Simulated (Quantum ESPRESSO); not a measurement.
## AlAs (F-43m): ranks, pools and solver keys

Aim: what layouts of ranks and pools, and solver keys, do to the time of a phonon run on AlAs (F-43m).

Main program and level: Quantum ESPRESSO 7.5; DFT LDA, scalar-relativistic, plane waves, PseudoDojo norm-conserving pseudopotentials.

### 1. Starting point

Symmetry: F-43m, No. 216, cubic system. The conventional cell has a = 5.661 Å, b = 5.661 Å, c = 5.661 Å, α = 90.00°, β = 90.00°, γ = 90.00°. Nearest to Al lie 4 As at 2.45 Å. As has 4 Al at 2.45 Å nearest. Farther neighbours are not listed.

Coordinates:

```cif
data_structure
_symmetry_space_group_name_H-M 'F-43m'
_symmetry_Int_Tables_number 216
_cell_length_a 5.6608
_cell_length_b 5.6608
_cell_length_c 5.6608
_cell_angle_alpha 90.000
_cell_angle_beta 90.000
_cell_angle_gamma 90.000
_cell_volume 181.40
loop_
_atom_site_label
_atom_site_type_symbol
_atom_site_symmetry_multiplicity
_atom_site_Wyckoff_symbol
_atom_site_fract_x
_atom_site_fract_y
_atom_site_fract_z
_atom_site_occupancy
Al1 Al 4 a 0.00000 0.00000 0.00000 1
As1 As 4 d 0.25000 0.25000 0.75000 1
```

### 2. A probe with smearing

A cheap run with smearing and empty bands tells whether the crystal has a gap, which decides between fixed occupations and smearing later on.

Contents of probe.in:

```
&control
   calculation = 'scf'
   prefix = 'x'
   outdir = './tmp'
   pseudo_dir = './pseudo'
   tprnfor = .true.
   tstress = .true.
   verbosity = 'high'
/
&system
   ibrav = 2
   celldm(1) = 10.69736165
   nat = 2
   ntyp = 2
   ecutwfc = 80.0
   occupations = 'smearing'
   smearing = 'gaussian'
   degauss = 0.01
/
&electrons
   conv_thr = 1.0d-07
   mixing_beta = 0.7
   electron_maxstep = 100
/
ATOMIC_SPECIES
 Al     26.9815  Al.upf
 As     74.9216  As.upf
ATOMIC_POSITIONS crystal
 Al     0.000000000   0.000000000   0.000000000
 As     0.250000000   0.250000000   0.250000000
K_POINTS automatic
 6 6 6 0 0 0
```

Run with:

```console
OMP_NUM_THREADS=1 mpirun -n 32 pw.x -nk 16 -in probe.in > probe.out
```

What it wrote:

```text
[banners, grids, parts of the stress and lines that vanish by symmetry left out]
Program PWSCF v.7.5
     Parallelization info
     --------------------
[...]
kinetic-energy cutoff     =      80.0000  Ry
     charge density cutoff     =     320.0000  Ry
     scf convergence threshold =      1.0E-07
[...]
Exchange-correlation= SLA  PW   NOGX NOGC
                           (   1   4   0   0   0   0   0)
[...]
24 Sym. Ops. (no inversion) found
[...]
(     0          1          0      )
                  (     0          0          1      )
[...]
(  0.0000000  1.0000000  0.0000000 )
                  (  0.0000000  0.0000000  1.0000000 )
[...]
(     1          0         -1      )
                  (     0          0         -1      )
[...]
(  0.0000000  1.0000000  0.0000000 )
[...]
(    -1          0          1      )
                  (    -1          0          0      )
[...]
(  0.0000000  0.0000000  1.0000000 )
                  (  0.0000000 -1.0000000  0.0000000 )
[...]
number of k points=    16  Gaussian smearing, width (Ry)=  0.0100
[...]
End of self-consistent calculation
[...]
the Fermi energy is     6.8683 ev
!    total energy              =    -216.74324414 Ry
[...]
convergence has been achieved in   6 iterations
[...]
atom    1 type  1   force =    -0.00000000   -0.00000000    0.00000000
     atom    2 type  2   force =     0.00000000    0.00000000    0.00000000
[...]
Total force =     0.000000     Total SCF correction =     0.000000
[...]
total   stress  (Ry/bohr**3)                   (kbar)     P=      -15.20
[...]
XML data file, charge density, pseudopotentials, collected wavefunctions

   JOB DONE.
```

It took 2.1 s on 32 MPI ranks of Arm Neoverse N1, host not shared.

Numbers from this step:

- volume per atom: 22.67 Å³
- pressure: -1.520 GPa
- gap on the k-mesh: 1.349 eV

A gap of 1.3 eV opens on this mesh, so the crystal is taken as an insulator; the start stands at -1.5 GPa.

### 3. Relaxation

The relaxation runs at a cutoff a fifth above that of the response, since stress converges more slowly with the basis than frequencies do. Forces and stress are brought to rest with tight thresholds.

Contents of relax.in:

```
&control
   calculation = 'vc-relax'
   prefix = 'x'
   outdir = './tmp'
   pseudo_dir = './pseudo'
   tprnfor = .true.
   tstress = .true.
   forc_conv_thr = 2.0d-05
   etot_conv_thr = 1.0d-07
   nstep = 40
/
&system
   ibrav = 2
   celldm(1) = 10.69736165
   nat = 2
   ntyp = 2
   ecutwfc = 96
   occupations = 'fixed'
   nbnd = 11
/
&electrons
   conv_thr = 1.0d-11
   mixing_beta = 0.7
   electron_maxstep = 100
/
&ions
/
&cell
   press_conv_thr = 0.2
/
ATOMIC_SPECIES
 Al     26.9815  Al.upf
 As     74.9216  As.upf
ATOMIC_POSITIONS crystal
 Al     0.000000000   0.000000000   0.000000000
 As     0.250000000   0.250000000   0.250000000
K_POINTS automatic
 8 8 8 0 0 0
```

Run with:

```console
OMP_NUM_THREADS=1 mpirun -n 32 pw.x -nk 16 -in relax.in > relax.out
```

What it wrote:

```text
[banners, grids, parts of the stress and lines that vanish by symmetry left out]
[banner, memory and clock lines left out]
Program PWSCF v.7.5

[...]
kinetic-energy cutoff     =      96.0000  Ry
     charge density cutoff     =     384.0000  Ry
     scf convergence threshold =      1.0E-11
[...]
energy convergence thresh.=      1.0E-07
     force convergence thresh. =      2.0E-05
     press convergence thresh. =      2.0E-01
     Exchange-correlation= SLA  PW   NOGX NOGC
                           (   1   4   0   0   0   0   0)
[...]
24 Sym. Ops. (no inversion) found
[...]
number of k points=    29
[...]
End of self-consistent calculation
[...]
highest occupied, lowest unoccupied level (ev):     6.2476    7.6013
!    total energy              =    -216.74421459 Ry
[...]
convergence has been achieved in  10 iterations
[...]
atom    1 type  1   force =     0.00000000    0.00000000    0.00000000
     atom    2 type  2   force =     0.00000000    0.00000000    0.00000000
     Total force =     0.000000     Total SCF correction =     0.000000
[...]
total   stress  (Ry/bohr**3)                   (kbar)     P=      -14.12
[...]
number of bfgs steps    =   0
[...]
CELL_PARAMETERS (alat= 10.69736165)
[...]
ATOMIC_POSITIONS (crystal)
Al               0.0000000000        0.0000000000        0.0000000000
As               0.2500000000        0.2500000000        0.2500000000
[...]
New effective cutoffs (rho, wfc):  385.48   96.46
[...]
End of self-consistent calculation
[...]
highest occupied, lowest unoccupied level (ev):     6.3271    7.6690
!    total energy              =    -216.74438779 Ry
[...]
convergence has been achieved in   5 iterations
[...]
atom    1 type  1   force =     0.00000000    0.00000000    0.00000000
     atom    2 type  2   force =     0.00000000    0.00000000   -0.00000000
     Total force =     0.000000     Total SCF correction =     0.000000
[...]
total   stress  (Ry/bohr**3)                   (kbar)     P=       -9.04
[...]
number of bfgs steps    =   1
[...]
CELL_PARAMETERS (alat= 10.69736165)
[...]
ATOMIC_POSITIONS (crystal)
Al               0.0000000000        0.0000000000       -0.0000000000
As               0.2500000000        0.2500000000        0.2500000000
[...]
New effective cutoffs (rho, wfc):  388.27   97.16
[...]
End of self-consistent calculation
[...]
highest occupied, lowest unoccupied level (ev):     6.4477    7.7717
!    total energy              =    -216.74450147 Ry
[...]
convergence has been achieved in   7 iterations
[...]
atom    1 type  1   force =     0.00000000   -0.00000000    0.00000000
     atom    2 type  2   force =    -0.00000000    0.00000000   -0.00000000
     Total force =     0.000000     Total SCF correction =     0.000000
[...]
total   stress  (Ry/bohr**3)                   (kbar)     P=       -1.09
[...]
number of bfgs steps    =   2
[...]
CELL_PARAMETERS (alat= 10.69736165)
[...]
ATOMIC_POSITIONS (crystal)
[...]
New effective cutoffs (rho, wfc):  388.66   97.25
[...]
End of self-consistent calculation
[...]
highest occupied, lowest unoccupied level (ev):     6.4643    7.7859
!    total energy              =    -216.74450310 Ry
[...]
convergence has been achieved in   7 iterations
[...]
atom    1 type  1   force =     0.00000000    0.00000000    0.00000000
     atom    2 type  2   force =    -0.00000000   -0.00000000   -0.00000000
     Total force =     0.000000     Total SCF correction =     0.000000
[...]
total   stress  (Ry/bohr**3)                   (kbar)     P=        0.02
[...]
number of bfgs steps    =   3
[...]
small trust_radius: resetting bfgs history
[...]
CELL_PARAMETERS (alat= 10.69736165)
[...]
ATOMIC_POSITIONS (crystal)
[...]
New effective cutoffs (rho, wfc):  388.65   97.25
[...]
End of self-consistent calculation
[...]
highest occupied, lowest unoccupied level (ev):     6.4641    7.7857
!    total energy              =    -216.74450310 Ry
[...]
convergence has been achieved in   3 iterations
[...]
atom    1 type  1   force =    -0.00000000   -0.00000000   -0.00000000
     atom    2 type  2   force =     0.00000000    0.00000000    0.00000000
     Total force =     0.000000     Total SCF correction =     0.000000
[...]
total   stress  (Ry/bohr**3)                   (kbar)     P=        0.01
[...]
bfgs converged in   5 scf cycles and   4 bfgs steps
[...]
End of BFGS Geometry Optimization
     Final enthalpy           =    -216.7445030962 Ry
     File ./tmp/x.bfgs deleted, as requested
[...]
CELL_PARAMETERS (alat= 10.69736165)
[...]
ATOMIC_POSITIONS (crystal)
Al               0.0000000000        0.0000000000       -0.0000000000
As               0.2500000000        0.2500000000        0.2500000000
[...]
Final scf calculation at the relaxed structure.
[...]
kinetic-energy cutoff     =      96.0000  Ry
     charge density cutoff     =     384.0000  Ry
     scf convergence threshold =      1.0E-13
[...]
press convergence thresh. =      2.0E-01
     Exchange-correlation= SLA  PW   NOGX NOGC
                           (   1   4   0   0   0   0   0)
[...]
24 Sym. Ops. (no inversion) found
[...]
number of k points=    29
[...]
End of self-consistent calculation
[...]
highest occupied, lowest unoccupied level (ev):     6.4642    7.7857
!    total energy              =    -216.74449808 Ry
[...]
convergence has been achieved in  12 iterations
[...]
atom    1 type  1   force =    -0.00000000    0.00000000    0.00000000
     atom    2 type  2   force =     0.00000000   -0.00000000    0.00000000
     Total force =     0.000000     Total SCF correction =     0.000000
[...]
total   stress  (Ry/bohr**3)                   (kbar)     P=       -0.00
[...]
XML data file, charge density, pseudopotentials, collected wavefunctions
```

Elapsed: 12 s, on 32 MPI ranks.

Step by step:

```csv
step,energy less that of the first step (eV),largest force (eV/Å),pressure (GPa),volume (Å³)
1,0.0000,0.0000,-1.41,45.35
2,-0.0024,0.0000,-0.90,45.02
3,-0.0039,0.0000,-0.11,44.54
4,-0.0039,0.0000,0.00,44.47
5,-0.0039,0.0000,0.00,44.47
6,-0.0039,0.0000,0.00,44.47
```

```csv
"conventional cell, symmetrised",before,after,change
a (Å),5.661,5.624,-0.6 %
b (Å),5.661,5.624,-0.6 %
c (Å),5.661,5.624,-0.6 %
volume (Å³/atom),22.67,22.24,-1.9 %
```

The relaxed structure:

```cif
data_structure
_symmetry_space_group_name_H-M 'P 1'
_symmetry_Int_Tables_number 1
_cell_length_a 3.9768
_cell_length_b 3.9768
_cell_length_c 3.9768
_cell_angle_alpha 60.000
_cell_angle_beta 60.000
_cell_angle_gamma 60.000
_cell_volume 44.47
loop_
_atom_site_label
_atom_site_type_symbol
_atom_site_fract_x
_atom_site_fract_y
_atom_site_fract_z
_atom_site_occupancy
Al1 Al 0.00000 0.00000 0.00000 1
As2 As 0.25000 0.25000 0.25000 1
```

The last row of the table of steps is pw.x's closing run on a basis chosen anew for the final cell, so its energy can jump.

This step gave:

```
volume per atom   : 22.24 Å³
pressure          : 0 GPa
gap on the k-mesh : 1.322 eV
```

The volume changes by -1.9 % from the cell with which this run began.

### 4. Ground state

Perturbation theory inherits every error of the wavefunctions, so the threshold is set near the limit of the arithmetic. With a gap, occupations are fixed, which also allows the response to an electric field.

Contents of scf.in:

```
&control
   calculation = 'scf'
   prefix = 'x'
   outdir = './tmp'
   pseudo_dir = './pseudo'
   tprnfor = .true.
   tstress = .true.
/
&system
   ibrav = 2
   celldm(1) = 10.62797627
   nat = 2
   ntyp = 2
   ecutwfc = 80.0
   occupations = 'fixed'
   nbnd = 11
/
&electrons
   conv_thr = 1.0d-12
   mixing_beta = 0.7
   electron_maxstep = 100
/
ATOMIC_SPECIES
 Al     26.9815  Al.upf
 As     74.9216  As.upf
ATOMIC_POSITIONS crystal
 Al     0.000000000   0.000000000   0.000000000
 As     0.250000000   0.250000000   0.250000000
K_POINTS automatic
 8 8 8 0 0 0
```

Run with:

```console
OMP_NUM_THREADS=1 mpirun -n 32 pw.x -nk 16 -in scf.in > scf.out
```

What it wrote:

```text
[banners, grids, parts of the stress and lines that vanish by symmetry left out]
[banner, memory and clock lines left out]
Program PWSCF v.7.5

[...]
kinetic-energy cutoff     =      80.0000  Ry
     charge density cutoff     =     320.0000  Ry
     scf convergence threshold =      1.0E-12
[...]
Exchange-correlation= SLA  PW   NOGX NOGC
                           (   1   4   0   0   0   0   0)
[...]
24 Sym. Ops. (no inversion) found
[...]
number of k points=    29
[...]
End of self-consistent calculation
[...]
highest occupied, lowest unoccupied level (ev):     6.4643    7.7859
!    total energy              =    -216.74436448 Ry
[...]
convergence has been achieved in  11 iterations
[...]
atom    1 type  1   force =     0.00000000   -0.00000000    0.00000000
     atom    2 type  2   force =     0.00000000    0.00000000    0.00000000
     Total force =     0.000000     Total SCF correction =     0.000000
[...]
total   stress  (Ry/bohr**3)                   (kbar)     P=       -1.20
[...]
XML data file, charge density, pseudopotentials, collected wavefunctions
```

The job ended after 3.5 s (32 MPI ranks; 1.8 min of CPU time).

This step gave:

```
pressure : -0.12 GPa
```

The cell stands at -0.12 GPa, close enough for phonons.

### 5. Ground state, 32 ranks, 16 pools

Pools split the k-points with little communication; ranks inside a pool split plane waves and need many exchanges.

scf.in is that of step 4.

What it wrote:

```text
[banners, grids, parts of the stress and lines that vanish by symmetry left out]
[banner, memory and clock lines left out]
Program PWSCF v.7.5

[...]
kinetic-energy cutoff     =      80.0000  Ry
     charge density cutoff     =     320.0000  Ry
     scf convergence threshold =      1.0E-12
[...]
Exchange-correlation= SLA  PW   NOGX NOGC
                           (   1   4   0   0   0   0   0)
[...]
24 Sym. Ops. (no inversion) found
[...]
number of k points=    29
[...]
End of self-consistent calculation
[...]
highest occupied, lowest unoccupied level (ev):     6.4643    7.7859
!    total energy              =    -216.74436448 Ry
[...]
convergence has been achieved in  11 iterations
[...]
atom    1 type  1   force =     0.00000000   -0.00000000    0.00000000
     atom    2 type  2   force =     0.00000000    0.00000000    0.00000000
     Total force =     0.000000     Total SCF correction =     0.000000
[...]
total   stress  (Ry/bohr**3)                   (kbar)     P=       -1.20
[...]
XML data file, charge density, pseudopotentials, collected wavefunctions
```

Run time: 3.5 s. Hardware: 32 MPI ranks.

(Continued in part 2 of 6.)

[Host names and launcher messages were left out of these logs when they were recorded.]

[Logs are printed without paths, hosts, clocks, repeated set-up lines and the standing remarks that a program may print on its own settings, such as how far it seeks lower states.]

[Hosts, paths, dates, database ids (printed as entryN), source tags and the programs' standing remarks are cut or masked in the printed files.]
